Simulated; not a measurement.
## Grids, density cutoff and precision for a charged defect: V_Br in CsCaBr3 (Pm-3m)

Question: how much does the real-space grids and precision change the (0/−1) level of V_Br in CsCaBr3 (Pm-3m), and what does each choice cost? Model: a cell of 40 host atoms with 1 Br taken out.

Main program and level: unnamed code; plane-wave PAW DFT; relaxations with PBEsol, then single points with PBEsol, on supercells at fixed charge in a uniform background.

## 1. The structure

The cell holds 39 atoms: 8 Cs, 8 Ca and 23 Br. Cell: a = 11.275 Å, b = 11.275 Å, c = 11.275 Å, α = 90.0°, β = 90.0°, γ = 90.0°. It derives from CsCaBr3 (space group Pm-3m). Nearest the centre at fractional (0.216, 0.500, 0.279): Ca2 at 2.86 Å, Ca12 at 2.86 Å, Cs15 at 3.61 Å, Cs35 at 3.86 Å, Cs11 at 3.88 Å, Br23 at 4.02 Å, Br13 at 4.02 Å, Br14 at 4.03 Å. The cell carries charge −1.

The host's dielectric constants go in as inputs: 3.15 for the electrons alone, 14.79 with the ions, computed on the host (DFPT, PBEsol).

The cell's shortest repeat is 11.3 Å. The defect is built on the structure that the defect-free cell relaxes to from random displacements, which lies below the symmetric one at these k-points.

## 2. Relaxing both charge states, PBEsol

The study needs fixed structures, so each charge is relaxed once, at the zone centre alone, from small random displacements that break the symmetry of the site.

Contents of qm1.relax/input.yaml:

```yaml
crystal:
  lattice:
    - [11.27520211, 0.0, 0.0]
    - [0.0, 11.27520211, 0.0]
    - [0.0, 0.0, 11.27520211]
  atoms:
    - { symbol: Cs, position: [0.025538, -0.015517, 5.9e-05] }
    - { symbol: Ca, position: [0.249788, 0.250065, 0.250338] }
    - { symbol: Br, position: [0.284709, 2.0e-05, 0.22078] }
    - { symbol: Br, position: [-0.000177, 0.215159, 0.221153] }
    - { symbol: Br, position: [0.274351, 0.279552, -7.0e-06] }
    - { symbol: Cs, position: [-0.025588, 0.015777, 0.499965] }
    - { symbol: Ca, position: [0.249838, 0.250075, 0.749628] }
    - { symbol: Br, position: [0.284728, 1.0e-06, 0.779243] }
    - { symbol: Br, position: [-0.00013, 0.215022, 0.778875] }
    - { symbol: Br, position: [0.223352, 0.21813, 0.499996] }
    - { symbol: Cs, position: [0.015559, 0.476414, -1.7e-05] }
    - { symbol: Ca, position: [0.250256, 0.750036, 0.25004] }
    - { symbol: Br, position: [0.215569, 0.500059, 0.279462] }
    - { symbol: Br, position: [0.000288, 0.784793, 0.279195] }
    - { symbol: Br, position: [0.220353, 0.722724, 6.0e-06] }
    - { symbol: Cs, position: [-0.015409, 0.523732, 0.500002] }
    - { symbol: Ca, position: [0.250234, 0.750042, 0.749933] }
    - { symbol: Br, position: [0.215449, 0.500041, 0.72054] }
    - { symbol: Br, position: [0.000249, 0.784821, 0.720904] }
    - { symbol: Br, position: [0.280977, 0.775703, 0.50001] }
    - { symbol: Cs, position: [0.515685, -0.024112, 8.0e-06] }
    - { symbol: Ca, position: [0.749859, 0.250008, 0.24986] }
    - { symbol: Br, position: [0.715245, 4.8e-05, 0.279249] }
    - { symbol: Br, position: [0.49975, 0.284643, 0.278727] }
    - { symbol: Br, position: [0.719566, 0.224076, -4.0e-05] }
    - { symbol: Cs, position: [0.484102, 0.0239, 0.499966] }
    - { symbol: Ca, position: [0.749949, 0.250157, 0.750082] }
    - { symbol: Br, position: [0.715199, 0.000212, 0.720763] }
    - { symbol: Br, position: [0.499809, 0.284663, 0.721331] }
    - { symbol: Br, position: [0.778763, 0.277373, 0.499952] }
    - { symbol: Cs, position: [0.522543, 0.484581, -7.0e-06] }
    - { symbol: Ca, position: [0.75027, 0.750001, 0.249676] }
    - { symbol: Br, position: [0.784389, 0.500007, 0.220573] }
    - { symbol: Br, position: [0.500356, 0.715248, 0.220912] }
    - { symbol: Br, position: [0.777349, 0.78175, -1.2e-05] }
    - { symbol: Cs, position: [0.477314, 0.51509, 0.500025] }
    - { symbol: Ca, position: [0.750221, 0.750135, 0.750281] }
    - { symbol: Br, position: [0.784499, 0.500162, 0.779449] }
    - { symbol: Br, position: [0.500329, 0.715108, 0.779108] }
    - { symbol: Br, position: [0.724866, 0.7203, 0.49999] }
  supercell: [1, 1, 1]
  defects: [{ vacancy: 12 }]
total_charge: -1
basis:
  ecutwfc: 420
  xc_grid: 2
hamiltonian:
  xc: pbesol
  pseudopotentials: { kind: paw, paw: { folder: soft_1 }, xc_functional: pbe }
kpoints:
  mp_grid: { grid: [1, 1, 1] }
scf:
  occupations: { method: fixed }
  max_iter: 100
output:
  forces: true
  charged_corrections:
    epsilon: 3.15
    static_epsilon: 14.79
    defect_position: [0.215569, 0.500059, 0.279462]
relax:
  f_tol: 0.02
  max_steps: 60
  random_displacement: { amplitude: 0.05, seed: 218 }
checkpoint:
  write: "../qm1.relax.run"
  compress: false
  write_wavefunctions: true
  write_every: 100000
```

Started as:

```
$ dft run input.yaml --threads 8 --pin off --max-ram 17899MiB --backend cpu --events-out ev --progress --plain --runs-dir out
```

Numbers of over 12 decimals in the logs are rounded to 6 here.

The log of the run:

```text
[... repeated set-up lines and file paths are left out, and long positions are rounded to six places ...]
Engine: dft, x86_64-unknown-linux-gnu
Pseudopotentials: kind: paw
Pseudopotential: Cs, paw, valence charge 9, recommended cutoff 420 eV (normal), soft_1/Cs.paw
Pseudopotential: Ca, paw, valence charge 10, recommended cutoff 420 eV (normal), soft_1/Ca.paw
Pseudopotential: Br, paw, valence charge 7, recommended cutoff 420 eV (normal), soft_1/Br.paw
Functional definition: PBEsol
  exchange = pbesol_x
  correlation = pbesol_c
Crystal: 39 atoms, lattice volume = 1433.419 Å³
Basis set: ecut = 420 eV, 28017 PW (Γ), exchange–correlation on 160×160×160 points (8 copies of the dense FFT grid, shifted against one another)
Bands: 196, of which v1, the nominal top of the filled ones, is band 157 counted from 1 (156 counted from 0)
Symmetry: 1 space group operations
k-points: 1
Non-local potential: Cs, projectors of the file, l = 0: 3, l = 1: 2, l = 2: 2, l = 3: 2
Non-local potential: Ca, projectors of the file, l = 0: 3, l = 1: 2, l = 2: 2
Non-local potential: Br, projectors of the file, l = 0: 2, l = 1: 2, l = 2: 2
PAW form: soft (Blöchl's): semilocal exchange-correlation on the pseudo side does not see the compensation charge
PAW frozen core: Cs, regenerated for the run's functional, and the local potential with it (the file was generated under x = pbe(κ = 0.804, μ = 0.219515), c = pbe(β = 0.066725))
PAW frozen core: Ca, regenerated for the run's functional, and the local potential with it (the file was generated under x = pbe(κ = 0.804, μ = 0.219515), c = pbe(β = 0.066725))
PAW frozen core: Br, regenerated for the run's functional, and the local potential with it (the file was generated under x = pbe(κ = 0.804, μ = 0.219515), c = pbe(β = 0.066725))
PAW one-centre angular grid: Cs, 194 points (default); XC on 64 Gauss nodes
PAW one-centre angular grid: Ca, 110 points (default); XC on 64 Gauss nodes
PAW one-centre angular grid: Br, 110 points (default); XC on 64 Gauss nodes
Initial density: superposition of atomic densities (chi_scale 0.1, normalization cell, long waves kept (reshape's long-wave potential 0.13 eV rms))
Initial wavefunctions: pseudopotential atomic-orbital guess
Functional: x = pbesol(κ = 0.804, μ = 0.123457), c = pbesol(β = 0.046)
SCF iter   1: F=—  HF=-122061.677346 eV  |F-HF|=—  |Δ(HF+E_count)|=         —  Δρ=3.85e-2  dr2=4.89e1  ethr=3.10e-3  ⟨swp⟩=17.0  Hψ=1101  notcnv=0  defer=36
preconditioner: auto → Resta (q_TF=auto, 2.118 Å⁻¹)  ε∞=3.3  [insulator: Δε(μ)=0.546 eV  Ē_g=9.790 eV  n_scr=250 (ndim 8)  ℏωp=15.0 eV  f_vac=0.003  ε∞_Penn≈3.3]
SCF iter   2: F=—  HF=-122046.913510 eV  |F-HF|=—  |Δ(HF+E_count)|=    1.48e1  Δρ=1.11e-2  dr2=4.17e0  ethr=3.10e-3  ⟨swp⟩=15.0  Hψ=840  notcnv=0  defer=37
SCF iter   3: F=—  HF=-122045.488956 eV  |F-HF|=—  |Δ(HF+E_count)|=    1.42e0  Δρ=4.90e-3  dr2=7.09e-1  ethr=1.33e-3  ⟨swp⟩=5.0  Hψ=407  notcnv=0  defer=36
SCF iter   4: F=—  HF=-122045.271236 eV  |F-HF|=—  |Δ(HF+E_count)|=   2.18e-1  Δρ=1.38e-3  dr2=5.52e-2  ethr=2.26e-4  ⟨swp⟩=5.0  Hψ=311  notcnv=0  defer=37
SCF iter   5: F=—  HF=-122045.273800 eV  |F-HF|=—  |Δ(HF+E_count)|=   2.56e-3  Δρ=4.40e-4  dr2=4.49e-3  ethr=1.76e-5  ⟨swp⟩=7.0  Hψ=304  notcnv=0  defer=38
SCF iter   6: F=—  HF=-122045.275066 eV  |F-HF|=—  |Δ(HF+E_count)|=   1.27e-3  Δρ=1.02e-4  dr2=3.79e-4  ethr=1.43e-6  ⟨swp⟩=5.0  Hψ=299  notcnv=0  defer=38
SCF iter   7: F=—  HF=-122045.275204 eV  |F-HF|=—  |Δ(HF+E_count)|=   1.38e-4  Δρ=3.11e-5  dr2=5.73e-5  ethr=1.21e-7  ⟨swp⟩=4.0  Hψ=292  notcnv=0  defer=37
SCF iter   8: F=-122045.275222 eV  HF=-122045.275220 eV  |F-HF|=1.66e-6  |Δ(HF+E_count)|=   1.62e-5  Δρ=1.08e-5  dr2=3.38e-6  ethr=3.18e-9  ⟨swp⟩=9.0  Hψ=606  notcnv=0
SCF 1 converged in 8 iterations: F = -122045.275222 eV  dr2 = 3.38e-6
[...]
E_ewald      = -15028.890809
  E_core_change = 4.225898  (= ΣΔE_core)
  E_smearing   = -0.000000  (= −TS)
  E_closure    = -0.000000  (closes the sum)
  E_deformation_potential = -10.339174  (in the stress; not in F)
  Σ components = -122045.532025   (vs F -122045.532025, Δ=0.00e0)
--- Forces (eV/Å), atoms counted from 1 ---
  atom   1  Cs    -0.00278590     0.00049604    -0.00219814
  atom   2  Ca    -0.00112513     0.00003163     0.00399142
  atom   3  Br    -0.00726784    -0.00013665     0.00222974
  atom   4  Br     0.00416430    -0.00185210     0.00018964
  atom   5  Br    -0.00034120    -0.00249391    -0.00435438
  atom   6  Cs    -0.00128594    -0.00117592     0.00043233
  atom   7  Ca    -0.00135693    -0.00007867    -0.00511720
  atom   8  Br    -0.00019045    -0.00098970     0.00128274
  atom   9  Br     0.00296679    -0.00190106     0.00243173
  atom  10  Br     0.00003051    -0.00052577    -0.00513856
  atom  11  Cs    -0.00572681     0.00107505     0.00253349
  atom  12  Ca    -0.00449832    -0.00249645     0.00288207
  atom  13  Br     0.00647903    -0.00052443    -0.00422501
  atom  14  Br    -0.00051266     0.00131401     0.00497102
[...]
atom  35  Cs     0.00243054    -0.00307516    -0.00069170
  atom  36  Ca    -0.00026710    -0.00636013    -0.00094422
  atom  37  Br     0.00225012     0.00215456     0.00031251
  atom  38  Br    -0.00027701    -0.00015911    -0.00039342
  atom  39  Br    -0.00383131    -0.00178713    -0.00679283
  max |Σ_I F_I| component: 2.45e-5 eV/Å
--- Charged-cell corrections in eV (Makov–Payne, q = -1.000 e, ε = 14.790) ---
  F (periodic)     = -122045.532025  (uncorrected; the corrections below are reported, never added to it)
  E_corr1          = +0.122499  (monopole, q²α_M/2εL)
  F Makov-Payne    = -122045.409525  (F + E_corr1; no measured alignment; for a localised charge, not one spread in a band: unchecked)
  no potential alignment in this run, which stands beside a crystal: run the host's input off dft write-host-input, and read the two finished runs by dft place-levels (neither reads a slab, a wire or a sheet, whose cell leaves a vacuum)
--- Band table (eV) ---
  k-point 0: bands = ["-36.7243", "-36.7078", "-36.6700", "-36.6652", [... 188 left out ...] "8.4513", "8.5120", "8.5763", "8.5974"]
--- Relaxed structure (8 steps of the walk, 8 accepted, 0 SCFs on fresh bases) ---
  F+E_penalty+E_count = -122045.53202466 eV   max|allowed force component| = 7.267e-3 eV/Å
  atoms:
    - { symbol: Cs, position: [0.031154, -0.011908, 0.009606] }
    - { symbol: Ca, position: [0.248354, 0.274624, 0.251207] }
    - { symbol: Br, position: [0.267346, -0.000381, 0.239343] }
    - { symbol: Br, position: [-0.000923, 0.226751, 0.218151] }
    - { symbol: Br, position: [0.281338, 0.259594, -0.000542] }
    - { symbol: Cs, position: [-0.012922, 0.013938, 0.492309] }
    - { symbol: Ca, position: [0.249177, 0.249381, 0.749898] }
    - { symbol: Br, position: [0.285938, -0.000665, 0.766111] }
    - { symbol: Br, position: [-0.000861, 0.213491, 0.783528] }
    - { symbol: Br, position: [0.217328, 0.236432, 0.500808] }
    - { symbol: Cs, position: [0.019419, 0.480914, 0.001397] }
    - { symbol: Ca, position: [0.249562, 0.725136, 0.250237] }
    - { symbol: Br, position: [0.000447, 0.774623, 0.275966] }
    - { symbol: Br, position: [0.226379, 0.733101, -0.001595] }
    - { symbol: Cs, position: [0.000504, 0.519263, 0.492172] }
    - { symbol: Ca, position: [0.250626, 0.749355, 0.748681] }
    - { symbol: Br, position: [0.214644, 0.499236, 0.733893] }
    - { symbol: Br, position: [0.000973, 0.786604, 0.722465] }
    - { symbol: Br, position: [0.277741, 0.763389, 0.499859] }
    - { symbol: Cs, position: [0.496584, -0.019544, 0.011712] }
    - { symbol: Ca, position: [0.750087, 0.250517, 0.248628] }
    - { symbol: Br, position: [0.723367, 0.000496, 0.285112] }
    - { symbol: Br, position: [0.500846, 0.276250, 0.282666] }
    - { symbol: Br, position: [0.711629, 0.219127, -0.001200] }
    - { symbol: Cs, position: [0.474888, 0.019810, 0.490834] }
    - { symbol: Ca, position: [0.749494, 0.249053, 0.748951] }
[...]
- { symbol: Cs, position: [0.512987, 0.485061, 0.003216] }
    - { symbol: Ca, position: [0.751422, 0.750303, 0.247985] }
[...]
- { symbol: Br, position: [0.501968, 0.725069, 0.223201] }
    - { symbol: Br, position: [0.773303, 0.794242, -0.001343] }
    - { symbol: Cs, position: [0.484205, 0.512849, 0.498754] }
    - { symbol: Ca, position: [0.750801, 0.751300, 0.749380] }
    - { symbol: Br, position: [0.781572, 0.500041, 0.784502] }
    - { symbol: Br, position: [0.500803, 0.715350, 0.777990] }
    - { symbol: Br, position: [0.732636, 0.713365, 0.498816] }
[key lines of the parts left out:]
SCF converged after 6 iterations
Free energy (F): -122045.532025 eV
Fermi energy:    5.937627 eV
```

Run time: 18 s. Hardware: 8 threads of AMD EPYC 9B14 (Zen 4), shared host; peak memory 1.3 GiB.

Relaxation path:

```
step  energy less that of the first step (eV)  largest force component (eV/Å)
   1                                   0.0000                          0.3818
   2                                  -0.1637                          0.1849
   3                                  -0.2250                          0.0709
   4                                  -0.2411                          0.0867
   5                                  -0.2508                          0.0375
   6                                  -0.2547                          0.0152
   7                                  -0.2562                          0.0089
   8                                  -0.2568                          0.0073
```

The atoms that moved most (Å, from the sites as typed, ahead of the random displacement):

```
atom      dx      dy      dz  length
 Br3  -0.194  -0.005   0.210   0.286
Ca12  -0.006  -0.281   0.003   0.281
 Ca2  -0.014   0.277   0.010   0.277
Cs20  -0.214   0.051   0.133   0.257
 Br5   0.081  -0.225  -0.005   0.239
Br10  -0.066   0.206   0.010   0.217
Cs15   0.181  -0.051  -0.088   0.208
 Cs6   0.145  -0.021  -0.086   0.169
```

Final coordinates:

```xyz
39
Lattice="11.2752 0.0000 0.0000 0.0000 11.2752 0.0000 0.0000 0.0000 11.2752" Properties=species:S:1:pos:R:3 pbc="T T T"
Cs    0.3513   -0.1343    0.1083
Ca    2.8002    3.0964    2.8324
Br    3.0144   -0.0043    2.6986
Br   -0.0104    2.5567    2.4597
Br    3.1721    2.9270   -0.0061
Cs   -0.1457    0.1572    5.5509
Ca    2.8095    2.8118    8.4553
Br    3.2240   -0.0075    8.6381
Br   -0.0097    2.4072    8.8344
Br    2.4504    2.6658    5.6467
Cs    0.2190    5.4224    0.0157
Ca    2.8139    8.1761    2.8215
Br    0.0050    8.7340    3.1116
Br    2.5525    8.2659   -0.0180
Cs    0.0057    5.8548    5.5493
Ca    2.8259    8.4491    8.4415
Br    2.4202    5.6290    8.2748
Br    0.0110    8.8691    8.1459
Br    3.1316    8.6074    5.6360
Cs    5.5991   -0.2204    0.1321
Ca    8.4574    2.8246    2.8033
Br    8.1561    0.0056    3.2147
Br    5.6471    3.1148    3.1871
Br    8.0238    2.4707   -0.0135
Cs    5.3545    0.2234    5.5342
Ca    8.4507    2.8081    8.4446
Br    8.0485    0.0012    7.9874
Br    5.6291    3.1890    8.0836
Br    8.8728    3.1694    5.6273
Cs    5.7840    5.4692    0.0363
Ca    8.4724    8.4598    2.7961
Br    8.7452    5.6415    2.3821
Br    5.6598    8.1753    2.5166
Br    8.7191    8.9552   -0.0151
Cs    5.4595    5.7825    5.6236
Ca    8.4654    8.4711    8.4494
Br    8.8124    5.6381    8.8454
Br    5.6467    8.0657    8.7720
Br    8.2606    8.0433    5.6243
```

The atoms nearest to the centre after the run:

```csv
atom,distance (Å)
Ca12,2.588
Ca2,2.588
Cs15,3.417
Cs11,3.843
Br10,3.881
Cs35,3.913
Br13,3.933
Br19,3.935
Br4,3.992
```

```
charge  moment set (μB)  steps  largest displacement (Å)  time
    −1                0      8                      0.29  18 s
     0                1      6                      0.18  22 s
```

The relaxation ends 6.6 meV an atom lower than the displaced start, with a largest force component of 0.0073 eV/Å.

(Continued in part 2 of 2.)

[Logs are printed without paths, hosts, clocks, repeated set-up lines and the standing remarks that a program may print on its own settings, such as how far it seeks lower states.]

[Hosts, paths, dates, database ids (printed as entryN), source tags and the programs' standing remarks are cut or masked in the printed files.]

[Where a table of states has a column of steps, it counts the stored structures, which are thinned; the runs took as many ionic steps or more.]

[For some hosts the program warned that the k-mesh of the response run may be too coarse for force constants and the static dielectric constant; such warnings are not shown here.]
